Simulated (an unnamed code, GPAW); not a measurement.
## Optical response of a layer of WSeS (model structure)

Wanted: the polarisability per area and the absorbance of a WSeS (model structure) sheet. The structure is a model built here, which may or may not match a known phase. The cell is first relaxed with the unnamed code.

Method: DFT, PBE, plane-wave PAW (GPAW data sets), scalar-relativistic, RPA, optical limit, in GPAW 26.7.0.

### 1. Set-up

The cell holds 3 atoms: 1 W, 1 Se and 1 S. Cell: a = 3.295 Å, b = 3.295 Å, c = 30.277 Å, α = 90.0°, β = 90.0°, γ = 120.0°. The S of the upper face replaced by Se in a single layer of WS2. Vacuum lies along c. The height across the vacuum is the one that the program set for its solve, not the one typed.

Coordinates:

```cif
data_structure
_symmetry_space_group_name_H-M 'P 1'
_symmetry_Int_Tables_number 1
_cell_length_a 3.2954
_cell_length_b 3.2954
_cell_length_c 30.2768
_cell_angle_alpha 90.000
_cell_angle_beta 90.000
_cell_angle_gamma 120.000
_cell_volume 284.75
loop_
_atom_site_label
_atom_site_type_symbol
_atom_site_fract_x
_atom_site_fract_y
_atom_site_fract_z
_atom_site_occupancy
W1 W 0.00000 0.00000 0.31584 1
Se2 Se 0.33333 0.66667 0.36932 1
S3 S 0.33333 0.66667 0.26236 1
```

### 2. Relaxation

Spectra hang on bond lengths, so the cell is first brought to its minimum.

This step: DFT, PBE, plane-wave PAW, default files, scalar-relativistic, relaxation (unnamed code).

Contents of input.yaml:

```yaml
crystal:
  lattice:
    - [3.2954032283, -2.9e-09, 0.0]
    - [-1.6477016117, 2.8539029129, 0.0]
    - [0.0, 0.0, 19.125]
  atoms:
    - { symbol: W, position: [0.0, 0.0, 0.5] }
    - { symbol: Se, position: [0.3333333333, 0.6666666667, 0.58466425] }
    - { symbol: S, position: [0.3333333333, 0.6666666667, 0.41533575] }
  periodic: [true, true, false]
kpoints:
  mp_grid: { grid: [8, 8, 1] }
scf:
  occupations: { method: fermi_dirac, width: 0.05 }
hamiltonian:
  xc: pbe
output:
  forces: true
  stress: true
relax:
  f_tol: 0.02
  max_steps: 50
  cell: {}
```

The run is started by

```console
$ dft run input.yaml --threads 1 --pin off --max-ram 4096MiB --backend cpu --events-out ev --progress --plain --runs-dir out
```

Numbers of over 12 decimals in the logs are rounded to 6 here.

What it wrote:

```text
Warning: crystal.periodic: the lattice vector that does not repeat stood 0.000° off the slab's normal, 19.125 Å along it as the deck builds it. The run solves the slab on a vector along the normal, 30.277 Å long, with every atom where it was (on the deck's vector they left 15.89 Å outside them, and the widest stretch free of ions among them is 1.62 Å). A fractional position that the run reports is one of the run's ce [...]
crystal.periodic: the lattice vector that does not repeat stood 0.000° off the slab's normal, 19.125 Å along it as the deck builds it. The run solves the slab on a vector along the normal, 30.277 Å long, with every atom where it was (on the deck's vector they left 15.89 Å outside them, and the widest stretch free of ions among them is 1.62 Å). A fractional position that the run reports is one of the run's cell, which [...]
Engine: dft, aarch64-unknown-linux-gnu
Pseudopotentials: kind: paw
Pseudopotential: W, paw, valence charge 14, recommended cutoff 420 eV (normal), W.paw
Pseudopotential: Se, paw, valence charge 16, recommended cutoff 420 eV (normal), Se.paw
Pseudopotential: S, paw, valence charge 6, recommended cutoff 420 eV (normal), S.paw
Functional definition: PBE
  parameter kappa = 0.804
  parameter beta = 0.066725
  exchange = pbe_x(kappa = kappa, mu = beta*pi^2/3)
  correlation = pbe_c(beta = beta)
Crystal: 3 atoms, lattice volume = 284.746 Å³
Basis set: ecut = 420 eV, 5693 PW (Γ), exchange–correlation on 48×48×432 points (8 copies of the dense FFT grid, shifted against one another)
Bands: 22, of which v1, the nominal top of the filled ones, is band 18 counted from 1 (17 counted from 0)
Symmetry: 6 space group operations
Space group: P3m1 (ITA 156), of the structure as read, at distance tolerance 6.6e-5 Å
k-points: 10 of 64 (time reversal used)
Non-local potential: W, projectors of the file, l = 0: 3, l = 1: 2, l = 2: 2, l = 3: 1
Non-local potential: Se, projectors of the file, l = 0: 2, l = 1: 2, l = 2: 3, l = 3: 1
Non-local potential: S, projectors of the file, l = 0: 2, l = 1: 2, l = 2: 2
PAW form: soft (Blöchl's): semilocal exchange-correlation on the pseudo side does not see the compensation charge
PAW one-centre angular grid: W, 590 points (default); XC on 64 Gauss nodes
PAW one-centre angular grid: Se, 590 points (default); XC on 64 Gauss nodes
PAW one-centre angular grid: S, 110 points (default); XC on 64 Gauss nodes
Initial density: superposition of atomic densities (neutral atoms: chi_scale 0, normalization atom), corrected by the library's trained network
Initial wavefunctions: pseudopotential atomic-orbital guess
Functional: x = pbe(κ = 0.804, μ = 0.219515), c = pbe(β = 0.066725)
SCF iter   1: F=—  HF=-16757.893797 eV  |F-HF|=—  |Δ(HF+E_count)|=         —  Δρ=2.69e-3  dr2=1.28e-1  ethr=1.77e-3  ⟨swp⟩=13.5  Hψ=1673  notcnv=0
preconditioner: auto → Resta (q_TF=auto, 1.933 Å⁻¹)  ε∞=2.3  [insulator: Δε(μ)=1.826 eV  Ē_g=8.265 eV  σ=0.050 eV  W_gap=1.00  n_scr=18 (ndim 8)  ℏωp=9.3 eV  f_vac=0.768  D(μ)=0.00/eV (n_scr^D=0)  ε∞_Penn≈2.3  vacuum switching on, ρ_ref=5.0e-3 e/Å³]
SCF iter   2: F=—  HF=-16757.917471 eV  |F-HF|=—  |Δ(HF+E_count)|=   2.37e-2  Δρ=3.30e-3  dr2=2.99e-1  ethr=3.56e-4  ⟨swp⟩=4.2  Hψ=515  notcnv=0  recentre
SCF iter   3: F=—  HF=-16757.888464 eV  |F-HF|=—  |Δ(HF+E_count)|=   2.90e-2  Δρ=1.33e-3  dr2=4.00e-3  ethr=3.56e-4  ⟨swp⟩=3.1  Hψ=348  notcnv=0
SCF iter   4: F=—  HF=-16757.892530 eV  |F-HF|=—  |Δ(HF+E_count)|=   4.07e-3  Δρ=5.20e-4  dr2=2.10e-3  ethr=1.11e-5  ⟨swp⟩=3.3  Hψ=500  notcnv=0
SCF iter   5: F=—  HF=-16757.892292 eV  |F-HF|=—  |Δ(HF+E_count)|=   2.38e-4  Δρ=1.79e-4  dr2=3.66e-4  ethr=5.82e-6  ⟨swp⟩=2.9  Hψ=322  notcnv=0
SCF iter   6: F=—  HF=-16757.892247 eV  |F-HF|=—  |Δ(HF+E_count)|=   4.49e-5  Δρ=9.43e-5  dr2=3.05e-5  ethr=1.02e-6  ⟨swp⟩=3.2  Hψ=370  notcnv=0
SCF iter   7: F=—  HF=-16757.892198 eV  |F-HF|=—  |Δ(HF+E_count)|=   4.91e-5  Δρ=1.67e-5  dr2=3.37e-6  ethr=8.48e-8  ⟨swp⟩=3.6  Hψ=525  notcnv=0
SCF iter   8: F=-16757.892198 eV  HF=-16757.892198 eV  |F-HF|=1.72e-8  |Δ(HF+E_count)|=   1.46e-7  Δρ=3.67e-6  dr2=8.61e-8  ethr=2.78e-10  ⟨swp⟩=7.3  Hψ=1391  notcnv=0
SCF 1 converged in 8 iterations: F = -16757.892198 eV  dr2 = 8.61e-8
  greatest PAW one-centre occupation: 1.000 electrons in one spin orbital (limit 2), on the Se atom at site 1 (counted from 0), in its partial waves of l = 2
relax step   1: F+E_penalty+E_count = -16757.89219756 eV  Δ(F+E_penalty+E_count) = +0.000e0 eV  max|allowed force component| = 2.490e0 eV/Å  Δτ_max = 0.0000 Å  P = -1.885 N/m  Ω = 284.746 Å³  fix = [c, alpha, beta]  reactions: c -0.000 N/m  (8 SCF iters, dr2 threshold 1.00e-7 eV, accepted)
Crystal: 3 atoms, lattice volume = 275.508 Å³
Basis set: ecut = 420 eV, 5477 PW (Γ), exchange–correlation on 48×48×432 points (8 copies of the dense FFT grid, shifted against one another)
Initial density: handed on by an earlier stage of this run
Initial wavefunctions: those handed on with the density
iter 1 solved again at ethr=1.87e-4 eV; its pass at ethr=3.10e-3 eV (dr2=6.72e-2 eV) is discarded
SCF iter   1: F=—  HF=-16757.976527 eV  |F-HF|=—  |Δ(HF+E_count)|=         —  Δρ=3.35e-3  dr2=6.97e-2  ethr=1.87e-4  ⟨swp⟩=2.7  Hψ=1989  notcnv=0
preconditioner: auto → Resta (q_TF=auto, 1.944 Å⁻¹)  ε∞=2.3  [insulator: Δε(μ)=1.791 eV  Ē_g=8.419 eV  σ=0.050 eV  W_gap=1.00  n_scr=18 (ndim 8)  ℏωp=9.5 eV  f_vac=0.766  D(μ)=0.00/eV (n_scr^D=0)  ε∞_Penn≈2.3  vacuum switching on, ρ_ref=5.1e-3 e/Å³]
SCF iter   2: F=—  HF=-16757.982256 eV  |F-HF|=—  |Δ(HF+E_count)|=   5.73e-3  Δρ=2.73e-3  dr2=1.69e-1  ethr=1.87e-4  ⟨swp⟩=3.7  Hψ=413  notcnv=0  recentre
SCF iter   3: F=—  HF=-16757.969257 eV  |F-HF|=—  |Δ(HF+E_count)|=   1.30e-2  Δρ=1.94e-3  dr2=1.57e-2  ethr=1.87e-4  ⟨swp⟩=3.2  Hψ=376  notcnv=0
SCF iter   4: F=—  HF=-16757.967846 eV  |F-HF|=—  |Δ(HF+E_count)|=   1.41e-3  Δρ=4.49e-4  dr2=1.01e-3  ethr=4.36e-5  ⟨swp⟩=2.4  Hψ=369  notcnv=0
SCF iter   5: F=—  HF=-16757.967871 eV  |F-HF|=—  |Δ(HF+E_count)|=   2.44e-5  Δρ=1.96e-4  dr2=1.44e-4  ethr=2.81e-6  ⟨swp⟩=2.9  Hψ=386  notcnv=0
SCF iter   6: F=—  HF=-16757.967881 eV  |F-HF|=—  |Δ(HF+E_count)|=   1.07e-5  Δρ=7.17e-5  dr2=5.51e-5  ethr=3.99e-7  ⟨swp⟩=3.4  Hψ=408  notcnv=0
SCF iter   7: F=—  HF=-16757.967878 eV  |F-HF|=—  |Δ(HF+E_count)|=   3.32e-6  Δρ=2.15e-5  dr2=1.11e-6  ethr=1.53e-7  ⟨swp⟩=2.3  Hψ=292  notcnv=0
SCF iter   8: F=-16757.967879 eV  HF=-16757.967878 eV  |F-HF|=4.18e-8  |Δ(HF+E_count)|=   5.75e-7  Δρ=6.66e-6  dr2=1.32e-7  ethr=8.33e-10  ⟨swp⟩=8.6  Hψ=1159  notcnv=0
SCF 2 converged in 8 iterations: F = -16757.967879 eV  dr2 = 1.32e-7
relax step   2: F+E_penalty+E_count = -16757.96787852 eV  Δ(F+E_penalty+E_count) = -7.568e-2 eV  max|allowed force component| = 1.649e0 eV/Å  Δτ_max = 0.0975 Å  P = +0.427 N/m  Ω = 275.508 Å³  energy of the carried Pulay correction = +3.131e-4 eV  fix = [c, alpha, beta]  reactions: c +0.000 N/m  (8 SCF iters, dr2 threshold 3.00e-7 eV, accepted)
Crystal: 3 atoms, lattice volume = 277.998 Å³
Basis set: ecut = 420 eV, 5537 PW (Γ), exchange–correlation on 48×48×432 points (8 copies of the dense FFT grid, shifted against one another)
iter 1 solved again at ethr=2.60e-5 eV; its pass at ethr=3.10e-3 eV (dr2=9.35e-3 eV) is discarded
SCF iter   1: F=—  HF=-16758.018976 eV  |F-HF|=—  |Δ(HF+E_count)|=         —  Δρ=1.34e-3  dr2=8.63e-3  ethr=2.60e-5  ⟨swp⟩=3.3  Hψ=1868  notcnv=0
preconditioner: auto → Resta (q_TF=auto, 1.941 Å⁻¹)  ε∞=2.3  [insulator: Δε(μ)=1.987 eV  Ē_g=8.400 eV  σ=0.050 eV  W_gap=1.00  n_scr=18 (ndim 8)  ℏωp=9.4 eV  f_vac=0.768  D(μ)=0.00/eV (n_scr^D=0)  ε∞_Penn≈2.3  vacuum switching on, ρ_ref=5.1e-3 e/Å³]
SCF iter   2: F=—  HF=-16758.019354 eV  |F-HF|=—  |Δ(HF+E_count)|=   3.79e-4  Δρ=8.82e-4  dr2=1.75e-2  ethr=2.40e-5  ⟨swp⟩=2.7  Hψ=354  notcnv=0
SCF iter   3: F=—  HF=-16758.017921 eV  |F-HF|=—  |Δ(HF+E_count)|=   1.43e-3  Δρ=5.59e-4  dr2=1.11e-3  ethr=2.40e-5  ⟨swp⟩=2.8  Hψ=342  notcnv=0
SCF iter   4: F=—  HF=-16758.017859 eV  |F-HF|=—  |Δ(HF+E_count)|=   6.14e-5  Δρ=1.59e-4  dr2=6.86e-5  ethr=3.08e-6  ⟨swp⟩=3.3  Hψ=378  notcnv=0
SCF iter   5: F=—  HF=-16758.017848 eV  |F-HF|=—  |Δ(HF+E_count)|=   1.14e-5  Δρ=3.04e-5  dr2=4.09e-6  ethr=1.91e-7  ⟨swp⟩=3.0  Hψ=411  notcnv=0
SCF iter   6: F=—  HF=-16758.017849 eV  |F-HF|=—  |Δ(HF+E_count)|=   8.29e-7  Δρ=1.92e-5  dr2=2.83e-6  ethr=1.14e-8  ⟨swp⟩=3.4  Hψ=450  notcnv=0
SCF iter   7: F=-16758.017848 eV  HF=-16758.017848 eV  |F-HF|=1.12e-9  |Δ(HF+E_count)|=   2.74e-7  Δρ=6.61e-6  dr2=1.72e-7  ethr=8.33e-10  ⟨swp⟩=6.6  Hψ=1191  notcnv=0
SCF 3 converged in 7 iterations: F = -16758.017848 eV  dr2 = 1.72e-7
relax step   3: F+E_penalty+E_count = -16758.01784843 eV  Δ(F+E_penalty+E_count) = -4.997e-2 eV  max|allowed force component| = 8.788e-2 eV/Å  Δτ_max = 0.0387 Å  P = -0.349 N/m  Ω = 277.998 Å³  energy of the carried Pulay correction = +2.277e-4 eV  fix = [c, alpha, beta]  reactions: c -0.000 N/m  (7 SCF iters, dr2 threshold 3.00e-7 eV, accepted)
[...]
relax step   4: F+E_penalty+E_count = -16758.01828616 eV  Δ(F+E_penalty+E_count) = -4.377e-4 eV  max|allowed force component| = 4.517e-2 eV/Å  Δτ_max = 0.0063 Å  P = +0.074 N/m  Ω = 277.468 Å³  energy of the carried Pulay correction = +2.458e-4 eV  fix = [c, alpha, beta]  reactions: c +0.000 N/m  (6 SCF iters, dr2 threshold 3.00e-7 eV, accepted)
[...]
relax step   5: F+E_penalty+E_count = -16758.01839919 eV  Δ(F+E_penalty+E_count) = -1.130e-4 eV  max|allowed force component| = 4.818e-3 eV/Å  Δτ_max = 0.0031 Å  P = +0.028 N/m  Ω = 277.281 Å³  energy of the carried Pulay correction = +2.522e-4 eV  fix = [c, alpha, beta]  reactions: c +0.000 N/m  (6 SCF iters, dr2 threshold 1.28e-7 eV, accepted)
Initial wavefunctions: pseudopotential atomic-orbital guess (no wavefunctions were taken with the density)
iter 1 solved again at ethr=1.28e-7 eV; its pass at ethr=3.10e-3 eV (dr2=4.60e-5 eV) is discarded
SCF iter   1: F=—  HF=-16758.018154 eV  |F-HF|=—  |Δ(HF+E_count)|=         —  Δρ=1.93e-5  dr2=1.61e-7  ethr=1.28e-7  ⟨swp⟩=6.4  Hψ=2773  notcnv=0
preconditioner: auto → Resta (q_TF=auto, 1.941 Å⁻¹)  ε∞=2.3  [insulator: Δε(μ)=1.992 eV  Ē_g=8.431 eV  σ=0.050 eV  W_gap=1.00  n_scr=18 (ndim 8)  ℏωp=9.5 eV  f_vac=0.767  D(μ)=0.00/eV (n_scr^D=0)  ε∞_Penn≈2.3  vacuum switching on, ρ_ref=5.2e-3 e/Å³]
SCF iter   2: F=—  HF=-16758.018144 eV  |F-HF|=—  |Δ(HF+E_count)|=   1.01e-5  Δρ=9.93e-6  dr2=4.12e-8  ethr=4.48e-10  ⟨swp⟩=5.1  Hψ=680  notcnv=0
SCF iter   3: F=—  HF=-16758.018144 eV  |F-HF|=—  |Δ(HF+E_count)|=   3.14e-8  Δρ=1.93e-6  dr2=2.60e-8  ethr=1.14e-10  ⟨swp⟩=2.6  Hψ=430  notcnv=0
SCF iter   4: F=—  HF=-16758.018144 eV  |F-HF|=—  |Δ(HF+E_count)|=   2.20e-9  Δρ=9.32e-7  dr2=5.67e-9  ethr=7.21e-11  ⟨swp⟩=3.1  Hψ=358  notcnv=0
SCF iter   5: F=—  HF=-16758.018144 eV  |F-HF|=—  |Δ(HF+E_count)|=  2.80e-10  Δρ=3.73e-7  dr2=9.18e-10  ethr=1.57e-11  ⟨swp⟩=2.9  Hψ=336  notcnv=0
SCF iter   6: F=—  HF=-16758.018144 eV  |F-HF|=—  |Δ(HF+E_count)|=  1.78e-10  Δρ=1.88e-7  dr2=4.43e-11  ethr=2.55e-12  ⟨swp⟩=3.0  Hψ=349  notcnv=0
SCF iter   7: F=-16758.018144 eV  HF=-16758.018144 eV  |F-HF|=1.53e-10  |Δ(HF+E_count)|=  4.00e-10  Δρ=4.39e-8  dr2=4.17e-12  ethr=1.00e-12  ⟨swp⟩=11.0  Hψ=1475  notcnv=0
SCF 6 converged in 7 iterations: F = -16758.018144 eV  dr2 = 4.17e-12
relax step   6: F+E_penalty+E_count = -16758.01814404 eV  Δ(F+E_penalty+E_count) = +2.552e-4 eV  max|allowed force component| = 4.697e-3 eV/Å  Δτ_max = 0.0000 Å  P = +0.028 N/m  Ω = 277.281 Å³  fix = [c, alpha, beta]  reactions: c +0.000 N/m  stress off target by 2.81e-2 N/m on what of the cell is left free  SCF on the basis re-selected at this cell (its energy is not comparable with the rows above)  (7 SCF iters)
basis re-selected at this cell: Δ(F+E_penalty+E_count) = +2.552e-4 eV, ΔP = +0.000 N/m vs the last step (what re-selecting the basis moved, of the pressure what is left beyond the Pulay correction that the steps carried, after the strain that the cell walked since its last selection, with what the two solves' SCF thresholds leave and, on support functions, any second-order correction that the steps lacked; it is no m [...]
SCF converged after 7 iterations
Free energy (F): -16758.018144 eV
Harris-Foulkes:  -16758.018144 eV  (|F-HF|=1.53e-10)
Internal energy: -16758.018144 eV  (E = F + TS)
E sigma→0 (E₀):  -16758.018144 eV
Fermi energy:    -4.541010 eV
--- Per-component energies (eV) ---
  E_band       = -1142.290811
  E_kinetic    = 676.324185
  E_local      = -81056.769969  (includes V_loc(G=0)·N_el)
  E_nonlocal   = -566.418837
  E_hartree    = 40070.468499
  E_xc         = -468.651006
  E_vxc        = -424.954316  (∫ρ·V_xc dr)
  E_paw        = -11074.239667  (= ΣΔE_a)
  E_vpaw       = 88.591976  (= ΣTr[D̂ρ^β])
  E_aug_tail   = -0.000670  (compensation charges beyond the density's cutoff)
  E_ewald      = 35661.269322
  E_smearing   = -0.000000  (= −TS)
  E_closure    = -0.000000  (closes the sum)
  Σ components = -16758.018144   (vs F -16758.018144, Δ=0.00e0)
--- Forces (eV/Å), atoms counted from 1 ---
  atom   1  W      0.00000000     0.00000000    -0.00348014
  atom   2  Se    -0.00000000    -0.00000000    -0.00121757
  atom   3  S      0.00000000     0.00000000     0.00469717
  max |Σ_I F_I| component: 5.41e-7 eV/Å
--- 2D stress c σ (N/m, compression-positive) ---
        0.028120      -0.000000      -0.000000
       -0.000000       0.028120       0.000000
       -0.000000       0.000000       0.000000
  P = ½ c Tr σ = 0.0281 N/m
--- Relaxed structure (5 steps of the walk, 5 accepted, 1 SCFs on fresh bases) ---
  F+E_penalty+E_count = -16758.01814404 eV   max|allowed force component| = 4.697e-3 eV/Å   (the final SCF, on the basis selected at the relaxed cell)
  cell:  # Å, volume = 277.2807 Å³
    - [3.251917, -2.8267079569704238e-9, 0]
    - [-1.625958, 2.816243, 0]
    - [0, 0, 30.276815125]
  atoms:
    - { symbol: W, position: [-1.4171063434718486e-18, -3.8702509340919363e-17, 0.313901] }
    - { symbol: Se, position: [0.333333, 0.666667, 0.370481] }
    - { symbol: S, position: [0.333333, 0.666667, 0.263124] }
```

It took 28 s on 1 thread of Arm Neoverse V2, shared host; peak memory 0.45 GiB.

With the open boundary the program solves in a cell lengthened to 30.3 Å along the normal; volumes below are of that cell.

Step by step:

```csv
step,energy less that of the first step (eV),largest force component (eV/Å),volume (Å³)
1,0.0000,2.4901,284.75
2,-0.0757,1.6489,275.51
3,-0.1256,0.0879,278.00
4,-0.1261,0.0452,277.47
5,-0.1262,0.0048,277.28
6*,-0.1259,0.0047,277.28
```

Relaxation steps marked * repeat the geometry before them on a plane-wave basis chosen anew for their cell, so energy and pressure can jump there.

The run keeps the 6 symmetry operations that it works with, so distortions that break them were not tested.

```csv
cell as run,before,after,change
a (Å),3.295,3.252,-1.3 %
b (Å),3.295,3.252,-1.3 %
```

The atoms that moved most (Å, along periodic axes as changes of fractional coordinates times the final cell, across vacuum about the mean position):

```csv
atom,dx,dy,dz,length
W1,0.000,0.000,-0.059,0.059
Se2,0.000,0.000,0.035,0.035
S3,0.000,0.000,0.023,0.023
```

The relaxed structure:

```xyz
3
Lattice="3.2519 0.0000 0.0000 -1.6260 2.8162 0.0000 0.0000 0.0000 30.2768" Properties=species:S:1:pos:R:3
W     0.0000    0.0000    9.5039
Se    0.0000    1.8775   11.2170
S     0.0000    1.8775    7.9666
```

The relaxation ends with a largest force component of 0.0047 eV/Å.

(Part 1 of 2 ends here.)

[Machine, clock and banner lines and Python warnings are left out of the logs.]

[Logs are printed without paths, hosts, clocks, repeated set-up lines and the standing remarks that a program may print on its own settings, such as how far it seeks lower states.]

[Hosts, paths, dates, database ids (printed as entryN), source tags and the programs' standing remarks are cut or masked in the printed files.]
